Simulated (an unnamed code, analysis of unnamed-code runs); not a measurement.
# Migration in MgSc2S4 (Fd-3m): H_i hop between voids (1.8 Å), charge +1

Wanted: path and barrier of a jump of H in MgSc2S4 (Fd-3m) at charge +1. The case: H_i hop between voids (1.8 Å), in a cell of 56 host atoms with 1 H put in.

Method: plane-wave PAW DFT, PBEsol; relaxation of all atoms of a defect supercell at fixed charge in a uniform background, in the unnamed code.

### 1. The structure

The cell holds 57 atoms: 8 Mg, 16 Sc, 32 S and 1 H. Its edges and angles: a = 10.581 Å, b = 10.581 Å, c = 10.581 Å, α = 90.0°, β = 90.0°, γ = 90.0°. It derives from MgSc2S4 (space group Fd-3m). Nearest the centre at fractional (0.202, 0.062, 0.044): H57 at 0.91 Å, S25 at 2.14 Å, S49 at 2.15 Å, Mg1 at 2.29 Å, S46 at 2.39 Å, Sc17 at 2.64 Å, Sc14 at 2.83 Å, Mg5 at 2.99 Å. The cell carries charge +1.

The cell's shortest repeat is 10.6 Å.

### 2. Relaxation of the start point, charge +1

The ends come first: from an unrelaxed start the top is counted from too high an energy, and the barrier comes out too low. Small random displacements break the symmetry of the ideal sites, so that the defect can distort if it gains by it. The charge of +1 is set by the electron count, and a uniform background keeps the cell neutral.

qp1.start/input.yaml reads:

```yaml
crystal:
  lattice:
    - [10.5807131, 0.0, 0.0]
    - [0.0, 10.5807131, 0.0]
    - [0.0, 0.0, 10.5807131]
  atoms:
    - { symbol: Mg, position: [0.0, 0.0, 0.0] }
    - { symbol: Mg, position: [0.0, 0.5, 0.5] }
    - { symbol: Mg, position: [0.5, 0.0, 0.5] }
    - { symbol: Mg, position: [0.5, 0.5, 0.0] }
    - { symbol: Mg, position: [0.25, 0.25, 0.25] }
    - { symbol: Mg, position: [0.25, 0.75, 0.75] }
    - { symbol: Mg, position: [0.75, 0.25, 0.75] }
    - { symbol: Mg, position: [0.75, 0.75, 0.25] }
    - { symbol: Sc, position: [0.125, 0.125, 0.625] }
    - { symbol: Sc, position: [0.125, 0.625, 0.125] }
    - { symbol: Sc, position: [0.625, 0.125, 0.125] }
    - { symbol: Sc, position: [0.625, 0.625, 0.625] }
    - { symbol: Sc, position: [0.375, 0.375, 0.625] }
    - { symbol: Sc, position: [0.375, 0.875, 0.125] }
    - { symbol: Sc, position: [0.875, 0.375, 0.125] }
    - { symbol: Sc, position: [0.875, 0.875, 0.625] }
    - { symbol: Sc, position: [0.375, 0.125, 0.875] }
    - { symbol: Sc, position: [0.375, 0.625, 0.375] }
    - { symbol: Sc, position: [0.875, 0.125, 0.375] }
    - { symbol: Sc, position: [0.875, 0.625, 0.875] }
    - { symbol: Sc, position: [0.125, 0.375, 0.875] }
    - { symbol: Sc, position: [0.125, 0.875, 0.375] }
    - { symbol: Sc, position: [0.625, 0.375, 0.375] }
    - { symbol: Sc, position: [0.625, 0.875, 0.875] }
    - { symbol: S, position: [0.38308279, 0.11691721, 0.11691721] }
    - { symbol: S, position: [0.38308279, 0.61691721, 0.61691721] }
    - { symbol: S, position: [0.88308279, 0.11691721, 0.61691721] }
    - { symbol: S, position: [0.88308279, 0.61691721, 0.11691721] }
    - { symbol: S, position: [0.36691721, 0.36691721, 0.86691721] }
    - { symbol: S, position: [0.36691721, 0.86691721, 0.36691721] }
    - { symbol: S, position: [0.86691721, 0.36691721, 0.36691721] }
    - { symbol: S, position: [0.86691721, 0.86691721, 0.86691721] }
    - { symbol: S, position: [0.36691721, 0.13308279, 0.63308279] }
    - { symbol: S, position: [0.36691721, 0.63308279, 0.13308279] }
    - { symbol: S, position: [0.86691721, 0.13308279, 0.13308279] }
    - { symbol: S, position: [0.86691721, 0.63308279, 0.63308279] }
    - { symbol: S, position: [0.11691721, 0.11691721, 0.38308279] }
    - { symbol: S, position: [0.11691721, 0.61691721, 0.88308279] }
    - { symbol: S, position: [0.61691721, 0.11691721, 0.88308279] }
    - { symbol: S, position: [0.61691721, 0.61691721, 0.38308279] }
    - { symbol: S, position: [0.38308279, 0.38308279, 0.38308279] }
    - { symbol: S, position: [0.38308279, 0.88308279, 0.88308279] }
    - { symbol: S, position: [0.88308279, 0.38308279, 0.88308279] }
    - { symbol: S, position: [0.88308279, 0.88308279, 0.38308279] }
    - { symbol: S, position: [0.13308279, 0.36691721, 0.63308279] }
    - { symbol: S, position: [0.13308279, 0.86691721, 0.13308279] }
    - { symbol: S, position: [0.63308279, 0.36691721, 0.13308279] }
    - { symbol: S, position: [0.63308279, 0.86691721, 0.63308279] }
    - { symbol: S, position: [0.13308279, 0.13308279, 0.86691721] }
    - { symbol: S, position: [0.13308279, 0.63308279, 0.36691721] }
    - { symbol: S, position: [0.63308279, 0.13308279, 0.36691721] }
    - { symbol: S, position: [0.63308279, 0.63308279, 0.86691721] }
    - { symbol: S, position: [0.11691721, 0.38308279, 0.11691721] }
    - { symbol: S, position: [0.11691721, 0.88308279, 0.61691721] }
    - { symbol: S, position: [0.61691721, 0.38308279, 0.61691721] }
    - { symbol: S, position: [0.61691721, 0.88308279, 0.11691721] }
    - { symbol: H, position: [0.161988, 0.125, 0.088012] }
total_charge: 1
basis:
  ecutwfc: 420
  xc_grid: 2
hamiltonian:
  xc: pbesol
kpoints:
  mp_grid: { grid: [1, 1, 1], shift: [0.25, 0.25, 0.25] }
scf:
  occupations: { method: fixed }
  max_iter: 120
output:
  forces: true
relax:
  f_tol: 0.02
  max_steps: 70
  random_displacement: { amplitude: 0.03, seed: 3630 }
```

Started as:

```
$ dft run input.yaml --threads 32 --pin off --max-ram 84787MiB --backend cuda --events-out ev --progress --plain --runs-dir out --max-vram 78GiB
```

Numbers of over 12 decimals in the logs are rounded to 6 here.

The log of the run:

```text
[... repeated set-up lines and file paths are left out, and long positions are rounded to six places ...]
The last accepted step is kept in <dir> (removed where the run ends without a failure and the disk answers)
Engine: dft, aarch64-unknown-linux-gnu
Pseudopotentials: kind: paw
Pseudopotential: Mg, paw, valence charge 10, recommended cutoff 420 eV (normal), Mg.paw
Pseudopotential: Sc, paw, valence charge 11, recommended cutoff 420 eV (normal), Sc.paw
Pseudopotential: S, paw, valence charge 6, recommended cutoff 420 eV (normal), S.paw
Pseudopotential: H, paw, valence charge 1, recommended cutoff 420 eV (normal), H.paw
Functional definition: PBEsol
  exchange = pbesol_x
  correlation = pbesol_c
[...]
Crystal: 57 atoms, lattice volume = 1184.527 Å³
Basis set: ecut = 420 eV, 23031 PW (Γ), exchange–correlation on 144×144×144 points (8 copies of the dense FFT grid, shifted against one another)
Bands: 281, of which v1, the nominal top of the filled ones, is band 224 counted from 1 (223 counted from 0)
Symmetry: 1 space group operations
k-points: 1
Non-local potential: Mg, projectors of the file, l = 0: 3, l = 1: 2, l = 2: 1
Non-local potential: Sc, projectors of the file, l = 0: 3, l = 1: 2, l = 2: 3, l = 3: 1
Non-local potential: S, projectors of the file, l = 0: 2, l = 1: 2, l = 2: 2
Non-local potential: H, projectors of the file, l = 0: 2, l = 1: 1
PAW form: soft (Blöchl's): semilocal exchange-correlation on the pseudo side does not see the compensation charge
PAW frozen core: Mg, regenerated for the run's functional, and the local potential with it (the file was generated under x = pbe(κ = 0.804, μ = 0.219515), c = pbe(β = 0.066725))
PAW frozen core: Sc, regenerated for the run's functional, and the local potential with it (the file was generated under x = pbe(κ = 0.804, μ = 0.219515), c = pbe(β = 0.066725))
PAW frozen core: S, regenerated for the run's functional, and the local potential with it (the file was generated under x = pbe(κ = 0.804, μ = 0.219515), c = pbe(β = 0.066725))
PAW one-centre angular grid: Mg, 110 points (default); XC on 64 Gauss nodes
PAW one-centre angular grid: Sc, 590 points (default); XC on 64 Gauss nodes
PAW one-centre angular grid: S, 110 points (default); XC on 64 Gauss nodes
PAW one-centre angular grid: H, 110 points (default); XC on 64 Gauss nodes
Initial density: superposition of atomic densities (neutral atoms scaled as one to the charged cell's electrons: chi_scale 0, normalization atom), corrected by the library's trained network
Initial wavefunctions: pseudopotential atomic-orbital guess
[...]
Functional: x = pbesol(κ = 0.804, μ = 0.123457), c = pbesol(β = 0.046)
SCF iter   1: F=—  HF=-77517.412454 eV  |F-HF|=—  |Δ(HF+E_count)|=         —  Δρ=1.07e-2  dr2=3.60e0  ethr=1.77e-3  ⟨swp⟩=4.0  Hψ=877  notcnv=0  defer=53
preconditioner: auto → Resta (q_TF=auto, 2.320 Å⁻¹)  ε∞=6.4  [insulator: Δε(μ)=1.140 eV  Ē_g=7.427 eV  n_scr=250 (ndim 8)  ℏωp=17.3 eV  f_vac=0.021  ε∞_Penn≈6.4]
SCF iter   2: F=—  HF=-77516.677369 eV  |F-HF|=—  |Δ(HF+E_count)|=   7.35e-1  Δρ=3.83e-3  dr2=4.95e-1  ethr=8.03e-4  ⟨swp⟩=3.0  Hψ=401  notcnv=0  defer=53
[...]
SCF iter   7: F=-77516.561065 eV  HF=-77516.561065 eV  |F-HF|=1.20e-7  |Δ(HF+E_count)|=   7.14e-6  Δρ=2.10e-5  dr2=9.47e-6  ethr=2.23e-9  ⟨swp⟩=2.0  Hψ=916  notcnv=0
SCF 1 converged in 7 iterations: F = -77516.561065 eV  dr2 = 9.47e-6
  greatest PAW one-centre occupation: 1.000 electrons in one spin orbital (limit 2), on the Mg atom at site 4 (counted from 0), in its partial waves of l = 0
relax step   1: F+E_penalty+E_count = -77516.56106535 eV  Δ(F+E_penalty+E_count) = +0.000e0 eV  max|allowed force component| = 1.227e0 eV/Å  Δτ_max = 0.0000 Å  (7 SCF iters, dr2 threshold 1.00e-5 eV, accepted)
[... the SCF cycles and remarks between the steps are left out from here to the last step ...]
relax step   2: F+E_penalty+E_count = -77517.26045901 eV  Δ(F+E_penalty+E_count) = -6.994e-1 eV  max|allowed force component| = 1.436e0 eV/Å  Δτ_max = 0.1949 Å  (5 SCF iters, dr2 threshold 9.41e-5 eV, accepted)
relax step   3: F+E_penalty+E_count = -77517.82415691 eV  Δ(F+E_penalty+E_count) = -5.637e-1 eV  max|allowed force component| = 1.709e0 eV/Å  Δτ_max = 0.1953 Å  (5 SCF iters, dr2 threshold 1.00e-4 eV, accepted)
relax step   4: F+E_penalty+E_count = -77518.31358959 eV  Δ(F+E_penalty+E_count) = -4.894e-1 eV  max|allowed force component| = 1.715e0 eV/Å  Δτ_max = 0.1953 Å  (4 SCF iters, dr2 threshold 1.00e-4 eV, accepted)
relax step   5: F+E_penalty+E_count = -77518.74265026 eV  Δ(F+E_penalty+E_count) = -4.291e-1 eV  max|allowed force component| = 1.011e0 eV/Å  Δτ_max = 0.1951 Å  (5 SCF iters, dr2 threshold 1.00e-4 eV, accepted)
relax step   6: F+E_penalty+E_count = -77518.94046368 eV  Δ(F+E_penalty+E_count) = -1.978e-1 eV  max|allowed force component| = 5.734e-1 eV/Å  Δτ_max = 0.2000 Å  (5 SCF iters, dr2 threshold 1.00e-4 eV, accepted)
relax step   7: F+E_penalty+E_count = -77519.03714122 eV  Δ(F+E_penalty+E_count) = -9.668e-2 eV  max|allowed force component| = 7.121e-1 eV/Å  Δτ_max = 0.1943 Å  (5 SCF iters, dr2 threshold 1.00e-4 eV, accepted)
relax step   8: F+E_penalty+E_count = -77519.07633378 eV  Δ(F+E_penalty+E_count) = -3.919e-2 eV  max|allowed force component| = 1.255e-1 eV/Å  Δτ_max = 0.1799 Å  (4 SCF iters, dr2 threshold 1.00e-4 eV, accepted)
relax step   9: F+E_penalty+E_count = -77519.08374640 eV  Δ(F+E_penalty+E_count) = -7.413e-3 eV  max|allowed force component| = 6.467e-2 eV/Å  Δτ_max = 0.0609 Å  (6 SCF iters, dr2 threshold 9.85e-7 eV, accepted)
relax step  10: F+E_penalty+E_count = -77519.08636966 eV  Δ(F+E_penalty+E_count) = -2.623e-3 eV  max|allowed force component| = 4.192e-2 eV/Å  Δτ_max = 0.0219 Å  (6 SCF iters, accepted)
relax step  11: F+E_penalty+E_count = -77519.08734435 eV  Δ(F+E_penalty+E_count) = -9.747e-4 eV  max|allowed force component| = 8.783e-3 eV/Å  Δτ_max = 0.0150 Å  (5 SCF iters, dr2 threshold 4.66e-7 eV, accepted)
[...]
relax step  12: F+E_penalty+E_count = -77519.08734443 eV  Δ(F+E_penalty+E_count) = -8.232e-8 eV  max|allowed force component| = 8.782e-3 eV/Å  Δτ_max = 0.0000 Å  (3 SCF iters, accepted)
[...]
atoms:
    - { symbol: Mg, position: [-0.015211, -0.009379, 0.011020] }
    - { symbol: Mg, position: [-0.000115, 0.498812, 0.503477] }
    - { symbol: Mg, position: [0.500089, -0.003496, 0.500943] }
    - { symbol: Mg, position: [0.497681, 0.498559, 0.002626] }
    - { symbol: Mg, position: [0.250673, 0.252400, 0.251901] }
    - { symbol: Mg, position: [0.250910, 0.751439, 0.751199] }
    - { symbol: Mg, position: [0.752505, 0.253615, 0.748510] }
    - { symbol: Mg, position: [0.748148, 0.750354, 0.252777] }
    - { symbol: Sc, position: [0.128566, 0.122697, 0.617159] }
    - { symbol: Sc, position: [0.123119, 0.625966, 0.128750] }
    - { symbol: Sc, position: [0.624156, 0.125778, 0.129858] }
    - { symbol: Sc, position: [0.624452, 0.624863, 0.626009] }
    - { symbol: Sc, position: [0.373353, 0.377803, 0.626216] }
    - { symbol: Sc, position: [0.374704, 0.873770, 0.125546] }
    - { symbol: Sc, position: [0.873642, 0.377024, 0.128890] }
    - { symbol: Sc, position: [0.874728, 0.873425, 0.625505] }
    - { symbol: Sc, position: [0.396863, 0.126362, 0.867589] }
    - { symbol: Sc, position: [0.374183, 0.625937, 0.376205] }
    - { symbol: Sc, position: [0.872333, 0.125997, 0.379820] }
    - { symbol: Sc, position: [0.871935, 0.623642, 0.877104] }
    - { symbol: Sc, position: [0.123739, 0.386125, 0.877978] }
    - { symbol: Sc, position: [0.123757, 0.873223, 0.376074] }
    - { symbol: Sc, position: [0.623821, 0.376328, 0.377334] }
    - { symbol: Sc, position: [0.624685, 0.870296, 0.877186] }
    - { symbol: S, position: [0.377849, 0.118512, 0.110962] }
    - { symbol: S, position: [0.382060, 0.617748, 0.618354] }
    - { symbol: S, position: [0.888203, 0.116476, 0.623021] }
    - { symbol: S, position: [0.881383, 0.618030, 0.119168] }
    - { symbol: S, position: [0.364650, 0.364345, 0.868645] }
    - { symbol: S, position: [0.365323, 0.867874, 0.366602] }
    - { symbol: S, position: [0.865686, 0.367053, 0.370332] }
    - { symbol: S, position: [0.864518, 0.864144, 0.866890] }
    - { symbol: S, position: [0.367625, 0.133828, 0.632183] }
    - { symbol: S, position: [0.365119, 0.633400, 0.133961] }
    - { symbol: S, position: [0.864087, 0.134928, 0.139019] }
    - { symbol: S, position: [0.866342, 0.632202, 0.635341] }
    - { symbol: S, position: [0.116160, 0.116913, 0.382325] }
    - { symbol: S, position: [0.115174, 0.622083, 0.885791] }
    - { symbol: S, position: [0.627286, 0.115320, 0.885568] }
    - { symbol: S, position: [0.615455, 0.617369, 0.384849] }
    - { symbol: S, position: [0.382051, 0.384234, 0.385369] }
    - { symbol: S, position: [0.382794, 0.887353, 0.882887] }
    - { symbol: S, position: [0.883852, 0.382622, 0.886279] }
    - { symbol: S, position: [0.882000, 0.884324, 0.384640] }
    - { symbol: S, position: [0.131399, 0.363316, 0.637629] }
    - { symbol: S, position: [0.132822, 0.867845, 0.134711] }
    - { symbol: S, position: [0.631768, 0.366753, 0.135362] }
    - { symbol: S, position: [0.633245, 0.866617, 0.635495] }
    - { symbol: S, position: [0.123128, 0.133188, 0.881842] }
    - { symbol: S, position: [0.131974, 0.632626, 0.369899] }
    - { symbol: S, position: [0.630511, 0.133770, 0.370348] }
    - { symbol: S, position: [0.630616, 0.630824, 0.868597] }
    - { symbol: S, position: [0.116106, 0.384173, 0.118725] }
    - { symbol: S, position: [0.117359, 0.883539, 0.618139] }
    - { symbol: S, position: [0.614868, 0.383183, 0.618965] }
    - { symbol: S, position: [0.615592, 0.884147, 0.119171] }
    - { symbol: H, position: [0.212871, 0.119528, -0.020553] }
```

The job ended after 5.7 s (1 × NVIDIA GB200 with 32 threads of Arm Neoverse V2, shared host; peak memory 1.2 GiB; 25 s of CPU time).

Relaxation path:

| step | energy less that of the first step (eV) | largest force component (eV/Å) |
| --- | --- | --- |
| 1 | 0.0000 | 1.2272 |
| 2 | -0.6994 | 1.4357 |
| 3 | -1.2631 | 1.7092 |
| 4 | -1.7525 | 1.7152 |
| 5 | -2.1816 | 1.0114 |
| 6 | -2.3794 | 0.5734 |
| 7 | -2.4761 | 0.7121 |
| 8 | -2.5153 | 0.1255 |
| 9 | -2.5227 | 0.0647 |
| 10 | -2.5253 | 0.0419 |
| 11 | -2.5263 | 0.0088 |
| 12 | -2.5263 | 0.0088 |

The atoms that moved most (Å, from the sites as typed, ahead of the random displacement, the mean shift of all atoms taken out):

| atom | dx | dy | dz | length |
| --- | --- | --- | --- | --- |
| H57 | 0.536 | -0.059 | -1.149 | 1.269 |
| Sc17 | 0.229 | 0.014 | -0.079 | 0.243 |
| Mg1 | -0.163 | -0.100 | 0.116 | 0.224 |
| S49 | -0.107 | 0.000 | 0.158 | 0.191 |
| Sc21 | -0.015 | 0.117 | 0.031 | 0.122 |
| S39 | 0.108 | -0.018 | 0.026 | 0.112 |
| Sc9 | 0.036 | -0.025 | -0.083 | 0.094 |
| S25 | -0.057 | 0.016 | -0.063 | 0.087 |

Neighbours of H57 at the end:

| atom | distance (Å) |
| --- | --- |
| S49 | 1.410 |
| S25 | 2.232 |
| Sc17 | 2.279 |
| Mg1 | 2.792 |
| Sc21 | 3.162 |
| S42 | 3.211 |
| Mg5 | 3.232 |
| S46 | 3.242 |
| S29 | 3.265 |

Among the atoms that came to bonding distance: S49–H57 1.41 Å (from 2.36).

Numbers from this step:

```yaml
free_energy: -77519.0873 eV
r_m_s_move_of_the_farther_half_of_the_atoms: 0.03072 Å
largest_move_from_the_ideal_geometry_of_this_structure_a_common_shift_of_the_far_atoms_taken_out: 1.294 Å
```

The relaxation gained 2.526 eV and ended with a largest force component of 0.0088 eV/Å.

[end of part 1 of 2]

[Logs are printed without paths, hosts, clocks, repeated set-up lines and the standing remarks that a program may print on its own settings, such as how far it seeks lower states.]

[Hosts, paths, dates, database ids (printed as entryN), source tags and the programs' standing remarks are cut or masked in the printed files.]
